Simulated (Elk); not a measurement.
# Which kernel shows the exciton? All-electron spectra of GaN (F-43m)

Can a cheap TDDFT kernel stand in for the Bethe-Salpeter equation in GaN (F-43m)?

Method: PBE with a scissors shift, linear response and BSE, all-electron APW+lo, in Elk 11.2.3 (patched build).

### Step 1. Set-up

The structure is cubic, space group F-43m (No. 216). The conventional cell has a = 4.507 Å, b = 4.507 Å, c = 4.507 Å, α = 90.00°, β = 90.00°, γ = 90.00°. Nearest to Ga lie 4 N at 1.95 Å. Nearest to N lie 4 Ga at 1.95 Å. Farther neighbours and most contacts between anions are not listed.

The cell and positions are those that the Materials Project relaxed with its own functionals (PBE, PBE+U or r2SCAN), kept fixed. This is not the form that GaN usually takes at ambient conditions.

### Step 2. Ground state

Input file elk.in:

```
tasks
  0

xctype
  20

rgkmax
  8.5

gmaxvr
  18.0

lmaxapw
  10

lmaxo
  8

nxlo
  2

lorbcnd
  .true.

autolinengy
  .true.

tshift
  .false.

ngridk
  8 8 8

swidth
  0.0005

maxscl
  80

sppath
  './'

avec
  0.0000000000 4.2584989699 4.2584989699
  4.2584989699 0.0000000000 4.2584989699
  4.2584989699 4.2584989699 0.0000000000

atoms
  2
  'Ga.in'
  1
  0.0000000000 0.0000000000 0.0000000000
  'N.in'
  1
  0.7500000000 0.7500000000 0.7500000000
```

Run with:

```
> OMP_NUM_THREADS=8 elk > log
```

Numbers of over 12 decimals in the logs are rounded to 6 here.

Log:

```text
┌─────────────────────────┐
│ Elk code version 11.2.3 │
└─────────────────────────┘

All units are atomic (Hartree, Bohr, etc.)

┌─────────────────────────────────────────────────┐
│ Ground-state run starting from atomic densities │
└─────────────────────────────────────────────────┘

Lattice vectors :
   0.000000000       4.258498970       4.258498970
   4.258498970       0.000000000       4.258498970
   4.258498970       4.258498970       0.000000000

Reciprocal lattice vectors :
 -0.7377230042      0.7377230042      0.7377230042
  0.7377230042     -0.7377230042      0.7377230042
  0.7377230042      0.7377230042     -0.7377230042

Unit cell volume      :    154.4541690
Brillouin zone volume :    1.605979398

Muffin-tin inner radius fraction :   0.1000000000E-01

Nuclei treated as point charges

Species : 1 (Ga)
 parameters loaded from : Ga.in
 name : gallium
 nuclear charge    :   -31.00000000
 electronic charge :    31.00000000
 atomic mass :    127097.2539
 muffin-tin radius :    2.078839023
 number of radial points in muffin-tin :    993
 inner part over the whole radius :   0.9903754273E-02
 number on inner part of muffin-tin    :    699
 approximate nuclear radius :   0.7562051033E-04
 number of mesh points to nuclear radius :    342
 atomic positions (lattice), magnetic fields (Cartesian) :
  1 :   0.00000000  0.00000000  0.00000000    0.00000000  0.00000000  0.00000000

Species : 2 (N)
 parameters loaded from : N.in
 name : nitrogen
 nuclear charge    :   -7.000000000
 electronic charge :    7.000000000
 atomic mass :    25532.65216
 muffin-tin radius :    1.559129267
 number of radial points in muffin-tin :    593
 inner part over the whole radius :   0.9879864686E-02
 number on inner part of muffin-tin    :    405
 approximate nuclear radius :   0.4939692610E-04
 number of mesh points to nuclear radius :    171
 atomic positions (lattice), magnetic fields (Cartesian) :
  1 :   0.75000000  0.75000000  0.75000000    0.00000000  0.00000000  0.00000000

Total number of atoms per unit cell :    2
Total muffin-tin volume :    53.50724733
 ratio of muffin-tin to unit cell volume :   0.3464279900

Spin treatment :
 spin-unpolarised

Number of Bravais lattice symmetries :   48
Number of crystal symmetries         :   24
Crystal has no inversion symmetry
Complex Hermitian eigensolver will be used

k-point grid :      8     8     8
k-point offset :    0.000000000       0.000000000       0.000000000
k-point set is reduced with full crystal symmetry group
Total number of k-points :       43

Muffin-tin radius times maximum |G+k| :    8.500000000
 using average radius
Maximum |G+k| for APW functions       :    4.672937927
Maximum (1/2)|G+k|²                   :    10.91817444
Maximum |G| for potential and density :    18.00000000
Constant for pseudocharge density :    9
 order of it for each species :   16  16
[...]
sum of occupied eigenvalues :     -1144.0405501796
 electron kinetic            :      2037.2555004095
 core electron kinetic       :      1892.4692932685
 Coulomb                     :     -3953.6970760459
 Coulomb potential           :     -3071.9168942782
 nuclear-nuclear             :     -292.28320478612
 electron-nuclear            :     -4257.8798628421
 Hartree                     :      596.46599158228
 Madelung                    :     -2417.7386289068
 xc potential                :     -109.37915631096
 exchange                    :     -81.064323338399
 correlation                 :     -1.750881
 electron entropic           :    -0.97917454089168E-12
 total energy                :     -1999.2567799489

Difference between fixed linearisation and Fermi energies (dlefe) :  -0.2573788632

Density of states at Fermi energy :   0.1999987479E-06
 (states/Hartree/unit cell)

Estimated indirect band gap :   0.1257671393
 from k-point 1 to k-point 1
Estimated direct band gap   :   0.1257671393
 at k-point 1

Charges :
 core                        :    20.00000000
 valence                     :    18.00000000
 interstitial                :    2.740810408
 muffin-tins (core leakage)
  species : 1 (Ga)
   atom 1                    :    28.81566741     (  0.4258875581E-02)
  species : 2 (N)
   atom 1                    :    6.443522177     (  0.2063253302E-05)
 total in muffin-tins        :    35.25918959
 total calculated charge     :    37.99593494
 total charge                :    38.00000000
 error                       :   0.4065060221E-02

[... loops left out ...]

┌──────────────────┐
│ Loop number : 16 │
└──────────────────┘

Energies :
 Fermi                       :     0.247587
 sum of occupied eigenvalues :     -1140.3576387771
 electron kinetic            :      2037.3408920713
 core electron kinetic       :      1892.1935088223
 Coulomb                     :     -3953.6131676922
 Coulomb potential           :     -3070.3217977364
 nuclear-nuclear             :     -292.28320478612
 electron-nuclear            :     -4259.1832588874
 Hartree                     :      597.85329598139
 Madelung                    :     -2418.4522688240
 xc potential                :     -107.37673311197
 exchange                    :     -80.884191050938
 correlation                 :     -1.761055
 electron entropic           :    -0.97898618801304E-12
 total energy                :     -1998.9175218119

Difference between fixed linearisation and Fermi energies (dlefe) :  -0.1419456711

Density of states at Fermi energy :   0.1999992916E-06
 (states/Hartree/unit cell)

Estimated indirect band gap :   0.6375270613E-01
 from k-point 1 to k-point 1
Estimated direct band gap   :   0.6375270613E-01
 at k-point 1

Charges :
 core                        :    20.00000000
 valence                     :    18.00000000
 interstitial                :    3.033566631
 muffin-tins (core leakage)
  species : 1 (Ga)
   atom 1                    :    29.10765261     (  0.4082861487E-02)
  species : 2 (N)
   atom 1                    :    5.858780755     (  0.2141543304E-05)
 total in muffin-tins        :    34.96643337
 total calculated charge     :    37.99607175
 total charge                :    38.00000000
 error                       :   0.3928251601E-02

┌──────────────────────────────┐
│ Self-consistent loop stopped │
└──────────────────────────────┘

Warning : core states of species 1 leak from the muffin-tin :   0.4082861487E-02

Wrote STATE.OUT
```

It took 25 s on 8 threads of Intel Xeon Platinum 8375C at 2.90GHz (Ice Lake), shared host; peak memory 0.19 GiB; 2.4 min of CPU time.

Gap 1.73 eV, least direct gap 1.73 eV on this mesh.

### Step 3. TB09 potential

The TB09 potential is fitted to give wider gaps than a GGA at the cost of a density functional; the difference of the two least direct gaps sets the scissors shift.

Edit elk.in of step 2 so:

```diff
@@ -4,3 +4,3 @@
 xctype
-  20
+  100 208 12
 
@@ -18,9 +18,3 @@
 
-nxlo
-  2
-
 lorbcnd
-  .true.
-
-autolinengy
   .true.
@@ -37,3 +31,12 @@
 maxscl
-  80
+  35
+
+mixtype
+  3
+
+epspot
+  1.e-5
+
+epsengy
+  1.0
```

Run with:

```
> OMP_NUM_THREADS=8 elk > log
```

Log:

```text
┌─────────────────────────┐
│ Elk code version 11.2.3 │
└─────────────────────────┘

All units are atomic (Hartree, Bohr, etc.)

┌─────────────────────────────────────────────────┐
│ Ground-state run starting from atomic densities │
└─────────────────────────────────────────────────┘

Lattice vectors :
   0.000000000       4.258498970       4.258498970
   4.258498970       0.000000000       4.258498970
   4.258498970       4.258498970       0.000000000

Reciprocal lattice vectors :
 -0.7377230042      0.7377230042      0.7377230042
[...]
muffin-tins (core leakage)
  species : 1 (Ga)
   atom 1                    :    28.99761069     (  0.3520866443E-02)
  species : 2 (N)
   atom 1                    :    5.970931916     (  0.1776322653E-05)
 total in muffin-tins        :    34.96854261
 total calculated charge     :    37.99667142
 total charge                :    38.00000000
 error                       :   0.3328579184E-02

Tran-Blaha '09 constant c :    1.332536957

┌──────────────────────────────┐
│ Self-consistent loop stopped │
└──────────────────────────────┘

Warning : core states of species 1 leak from the muffin-tin :   0.3520866443E-02

Wrote STATE.OUT
[key lines of the parts left out:]
total energy                :     -1915.9397107218
```

Elapsed: 67 s, on 8 threads; peak memory 0.23 GiB.

Gap 2.93 eV, least direct gap 2.93 eV on this mesh. The potential's own target was not met, but the gap had settled. The shift taken is 1.197 eV.

### Step 4. Shifted mesh for spectra

Spectra converge faster on a mesh shifted off the symmetry points, so the states are solved again there.

Edit elk.in of step 3 so:

```diff
@@ -4,3 +4,3 @@
 xctype
-  100 208 12
+  20
 
@@ -18,3 +18,9 @@
 
+nxlo
+  2
+
 lorbcnd
+  .true.
+
+autolinengy
   .true.
@@ -25,3 +31,3 @@
 ngridk
-  8 8 8
+  4 4 4
 
@@ -31,12 +37,9 @@
 maxscl
-  35
+  80
 
-mixtype
-  3
+vkloff
+  0.05 0.15 0.25
 
-epspot
-  1.e-5
-
-epsengy
-  1.0
+nempty
+  10
```

Run with:

```
> OMP_NUM_THREADS=8 elk > log
```

Log:

```text
┌─────────────────────────┐
│ Elk code version 11.2.3 │
└─────────────────────────┘

All units are atomic (Hartree, Bohr, etc.)

┌─────────────────────────────────────────────────┐
│ Ground-state run starting from atomic densities │
└─────────────────────────────────────────────────┘

Lattice vectors :
   0.000000000       4.258498970       4.258498970
   4.258498970       0.000000000       4.258498970
   4.258498970       4.258498970       0.000000000

Reciprocal lattice vectors :
 -0.7377230042      0.7377230042      0.7377230042
[...]
interstitial                :    3.031675189
 muffin-tins (core leakage)
  species : 1 (Ga)
   atom 1                    :    29.10683955     (  0.4082797829E-02)
  species : 2 (N)
   atom 1                    :    5.861485260     (  0.2142290271E-05)
 total in muffin-tins        :    34.96832481
 total calculated charge     :    37.99604451
 total charge                :    38.00000000
 error                       :   0.3955487427E-02

┌──────────────────────────────┐
│ Self-consistent loop stopped │
└──────────────────────────────┘

Warning : core states of species 1 leak from the muffin-tin :   0.4082797829E-02

Wrote STATE.OUT
[key lines of the parts left out:]
total energy                :     -1998.9162540981
```

The job ended after 34 s (8 threads; peak memory 0.2 GiB).

Gap 2.12 eV, least direct gap 2.12 eV on this mesh.

### Step 5. Independent particles

The simplest spectrum: a sum over transitions, no local fields.

Edit elk.in of step 4 so:

```diff
@@ -1,3 +1,4 @@
 tasks
-  0
+  120
+  121
 
@@ -33,8 +34,2 @@
 
-swidth
-  0.0005
-
-maxscl
-  80
-
 vkloff
@@ -44,2 +39,20 @@
   10
+
+swidth
+  0.00551
+
+scissor
+  0.04399
+
+gmaxrf
+  2.5
+
+wplot
+  238 100 0
+  0.0 0.4385
+
+optcomp
+  1 1
+  2 2
+  3 3
```

Run with:

```
> OMP_NUM_THREADS=8 elk > log
```

Log:

```text
┌─────────────────────────────────┐
│ Elk code version 11.2.3 started │
└─────────────────────────────────┘

Info(readinput): the functional depends on the density's gradient
 muffin-tin radial points multiplied by    2.00000
 (not where nrmtscf is given)

┌────────────────────┐
│ Current task : 120 │
└────────────────────┘
Info(checkmt): changed muffin-tin radius of species 1 (Ga) from   2.4000 to   2.0788
Info(checkmt): changed muffin-tin radius of species 2 (N) from   1.8000 to   1.5591

Info(genpmat): 1 of 64 k-points
Info(genpmat): 7 of 64 k-points
[... further progress lines ...]

Info(writepmat):
 momentum matrix elements written to file PMAT.OUT

┌────────────────────┐
│ Current task : 121 │
└────────────────────┘
Info(dielectric): 1 of 64 k-points
Info(dielectric): 4 of 64 k-points
[... further progress lines ...]

Info(dielectric):
 dielectric tensor written to EPSILON_ij.OUT
 optical conductivity written to SIGMA_ij.OUT
 for components
  i = 1, j = 1
  i = 2, j = 2
  i = 3, j = 3

┌──────────────────┐
│ Elk code stopped │
└──────────────────┘
```

Elapsed: 3.5 s, on 8 threads; peak memory 0.12 GiB; 9.9 s of CPU time.

ε(0) = 6.11, tallest peak 13.2 at 8.47 eV.

### Step 6. RPA with local fields

Local fields come in through the Hartree kernel.

Edit elk.in of step 5 so:

```diff
@@ -1,4 +1,3 @@
 tasks
-  120
-  121
+  320
 
@@ -47,3 +46,3 @@
 gmaxrf
-  2.5
+  1.5
 
@@ -57,2 +56,5 @@
   3 3
+
+fxctype
+  1
```

Run with:

```
> OMP_NUM_THREADS=8 elk > log
```

Log:

```text
┌─────────────────────────────────┐
│ Elk code version 11.2.3 started │
└─────────────────────────────────┘

Info(readinput): the functional depends on the density's gradient
 muffin-tin radial points multiplied by    2.00000
 (not where nrmtscf is given)

┌────────────────────┐
│ Current task : 320 │
└────────────────────┘
Info(checkmt): changed muffin-tin radius of species 1 (Ga) from   2.4000 to   2.0788
Info(checkmt): changed muffin-tin radius of species 2 (N) from   1.8000 to   1.5591
Info(tddftlr): 1 of 64 k-points
Info(tddftlr): 7 of 64 k-points
[... further progress lines ...]

Info(tddftlr):
 Dielectric tensor written to EPSILON_TDDFT_ij.OUT
 Inverse written to EPSINV_TDDFT_ij.OUT
 Macroscopic part written to EPSM_TDDFT_ij.OUT
 for components
  i = 1, j = 1
  i = 2, j = 2
  i = 3, j = 3

 Faraday angle parameters Δδ and Δβ written to FARADAY.OUT
 MOKE Kerr angle written to KERR_TDDFT.OUT
 Magnetic linear dichroism (MLD) spectrum written to MLD.OUT

 Note that the q-vector is zero and therefore the head of the
 tensor is a 3 × 3 matrix and the wings are 3 × ngrf matrices

┌──────────────────┐
│ Elk code stopped │
└──────────────────┘
```

The job ended after 5.7 s (8 threads; peak memory 0.13 GiB).

ε(0) = 5.93, tallest peak 12.0 at 8.47 eV.

### Step 7. Bootstrap kernel

The bootstrap kernel is long-ranged and tied to the screening, and can bind an exciton.

Edit elk.in of step 6 so:

```diff
@@ -58,3 +58,3 @@
 fxctype
-  1
+  210
```

Run with:

```
> OMP_NUM_THREADS=8 elk > log
```

Log:

```text
┌─────────────────────────────────┐
│ Elk code version 11.2.3 started │
└─────────────────────────────────┘

Info(readinput): the functional depends on the density's gradient
 muffin-tin radial points multiplied by    2.00000
 (not where nrmtscf is given)

┌────────────────────┐
│ Current task : 320 │
└────────────────────┘
Info(checkmt): changed muffin-tin radius of species 1 (Ga) from   2.4000 to   2.0788
Info(checkmt): changed muffin-tin radius of species 2 (N) from   1.8000 to   1.5591
Info(tddftlr): 1 of 64 k-points
Info(tddftlr): 2 of 64 k-points
[... further progress lines ...]
Info(tddftlr): done 10 bootstrap iterations
 head of matrix v⁻¹⸍² f_xc v⁻¹⸍² :   0.1409216959
  multiplied by -4π gives α :   -1.770874258

Info(tddftlr):
 Dielectric tensor written to EPSILON_TDDFT_ij.OUT
 Inverse written to EPSINV_TDDFT_ij.OUT
 Macroscopic part written to EPSM_TDDFT_ij.OUT
 for components
  i = 1, j = 1
  i = 2, j = 2
  i = 3, j = 3

 Faraday angle parameters Δδ and Δβ written to FARADAY.OUT
 MOKE Kerr angle written to KERR_TDDFT.OUT
 Magnetic linear dichroism (MLD) spectrum written to MLD.OUT

 Note that the q-vector is zero and therefore the head of the
 tensor is a 3 × 3 matrix and the wings are 3 × ngrf matrices

┌──────────────────┐
│ Elk code stopped │
└──────────────────┘
```

Wall time 5.4 s (8 threads); peak memory 0.13 GiB.

ε(0) = 6.73, tallest peak 13.6 at 8.37 eV.

### Step 8. Adiabatic LDA kernel

A local kernel lacks the 1/q² term that binds excitons in a solid.

Edit elk.in of step 7 so:

```diff
@@ -58,3 +58,3 @@
 fxctype
-  210
+  3
```

Run with:

```
> OMP_NUM_THREADS=8 elk > log
```

Log:

```text
┌─────────────────────────────────┐
│ Elk code version 11.2.3 started │
└─────────────────────────────────┘

Info(readinput): the functional depends on the density's gradient
 muffin-tin radial points multiplied by    2.00000
 (not where nrmtscf is given)

┌────────────────────┐
│ Current task : 320 │
└────────────────────┘
Info(checkmt): changed muffin-tin radius of species 1 (Ga) from   2.4000 to   2.0788
Info(checkmt): changed muffin-tin radius of species 2 (N) from   1.8000 to   1.5591
Info(tddftlr): 1 of 64 k-points
Info(tddftlr): 3 of 64 k-points
[... further progress lines ...]

Info(tddftlr):
 Dielectric tensor written to EPSILON_TDDFT_ij.OUT
 Inverse written to EPSINV_TDDFT_ij.OUT
 Macroscopic part written to EPSM_TDDFT_ij.OUT
 for components
  i = 1, j = 1
  i = 2, j = 2
  i = 3, j = 3

 Faraday angle parameters Δδ and Δβ written to FARADAY.OUT
 MOKE Kerr angle written to KERR_TDDFT.OUT
 Magnetic linear dichroism (MLD) spectrum written to MLD.OUT

 Note that the q-vector is zero and therefore the head of the
 tensor is a 3 × 3 matrix and the wings are 3 × ngrf matrices

┌──────────────────┐
│ Elk code stopped │
└──────────────────┘
```

Wall time 7 s (8 threads); peak memory 0.13 GiB; 30 s of CPU time.

ε(0) = 5.99, tallest peak 12.3 at 8.47 eV.

### Step 9. Inverse dielectric matrix

The static inverse dielectric matrix screens the electron-hole attraction in the next steps.

Edit elk.in of step 8 so:

```diff
@@ -1,3 +1,3 @@
 tasks
-  320
+  180
 
@@ -46,3 +46,3 @@
 gmaxrf
-  1.5
+  2.5
 
@@ -56,5 +56,2 @@
   3 3
-
-fxctype
-  3
```

Run with:

```
> OMP_NUM_THREADS=8 elk > log
```

Log:

```text
┌─────────────────────────────────┐
│ Elk code version 11.2.3 started │
└─────────────────────────────────┘

Info(readinput): the functional depends on the density's gradient
 muffin-tin radial points multiplied by    2.00000
 (not where nrmtscf is given)

┌────────────────────┐
│ Current task : 180 │
└────────────────────┘
Info(checkmt): changed muffin-tin radius of species 1 (Ga) from   2.4000 to   2.0788
Info(checkmt): changed muffin-tin radius of species 2 (N) from   1.8000 to   1.5591

Info(epsinv): 1 of 10 q-points
Info(epsinv): 2 of 10 q-points
[... further progress lines ...]

Info(writeepsinv):
 inverse RPA dielectric function, ϵ⁻¹(G,G',q,w), written to EPSINV.OUT

┌──────────────────┐
│ Elk code stopped │
└──────────────────┘
```

Elapsed: 55 s, on 8 threads; peak memory 0.14 GiB; 5.3 min of CPU time.

[end of part 1 of 2]

[Paths, hosts, dates, memory and timing lines, banners, echoed tables and standing remarks are left out of the program output.]

[Logs are printed without paths, hosts, clocks, repeated set-up lines and the standing remarks that a program may print on its own settings, such as how far it seeks lower states.]

[Runs of the session that timed out or met a known fault of the program may be left out.]

[Hosts, paths, dates, database ids (printed as entryN), source tags and the programs' standing remarks are cut or masked in the printed files.]
